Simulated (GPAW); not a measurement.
Computed results, one entry a study.

```
! title: How BaTiO3 absorbs and reflects light
! method: DFT, LDA, plane-wave PAW (GPAW data sets), scalar-relativistic, RPA, optical limit (and 1 further level or step)
! program: GPAW 26.7.0
! settings of one run: response mesh 8×8×8, line width 0.15 eV, local field cutoff 50 eV, cutoff 500 eV, RPA kernel
! cost: 2 runs, 4.8 min in all on 1 thread of Arm Neoverse V2, shared host (the runs of this entry)
! notes: The database entry behind the starting cell differs from later determinations by our own check (c/a about 0.6 % short). In this version of GPAW the matrix elements of the optical limit are incomplete, which can lower ε − 1 by up to a tenth where first-row anions or d states rule, and shift it by more in d metals. Excitons and phonon-assisted transitions are missing; LDA gaps are as a rule too small, which pulls the onset down and ε∞ up. Distinct maxima of Im ε, read by a parabola through the highest points, lie at 4.05 eV (7.4), 7.28 eV (4.9), 8.96 eV (4.7) and 10.42 eV (3.9) for E ∥ x. Spin-orbit coupling is left out although heavy atoms are present.
! electronic dielectric constant ε∞, mean over x, y and z (by symmetry where fewer were run) (RPA): 6.05
! main peak of Im epsilon, first axis: 4.05 eV
CELL_PARAMETERS angstrom
3.99980 0.00000 0.00000
0.00000 3.99980 0.00000
0.00000 0.00000 4.01800
ATOMIC_POSITIONS crystal
Ba 0.00000 0.00000 0.00000
Ti 0.50000 0.50000 0.49000
O 0.00000 0.50000 0.51700
O 0.50000 0.00000 0.51700
O 0.50000 0.50000 0.01900
```

[Machine, clock and banner lines and Python warnings are left out of the logs.]

[Logs are printed without paths, hosts, clocks, repeated set-up lines and the standing remarks that a program may print on its own settings, such as how far it seeks lower states.]

[Hosts, paths, dates, database ids (printed as entryN), source tags and the programs' standing remarks are cut or masked in the printed files.]
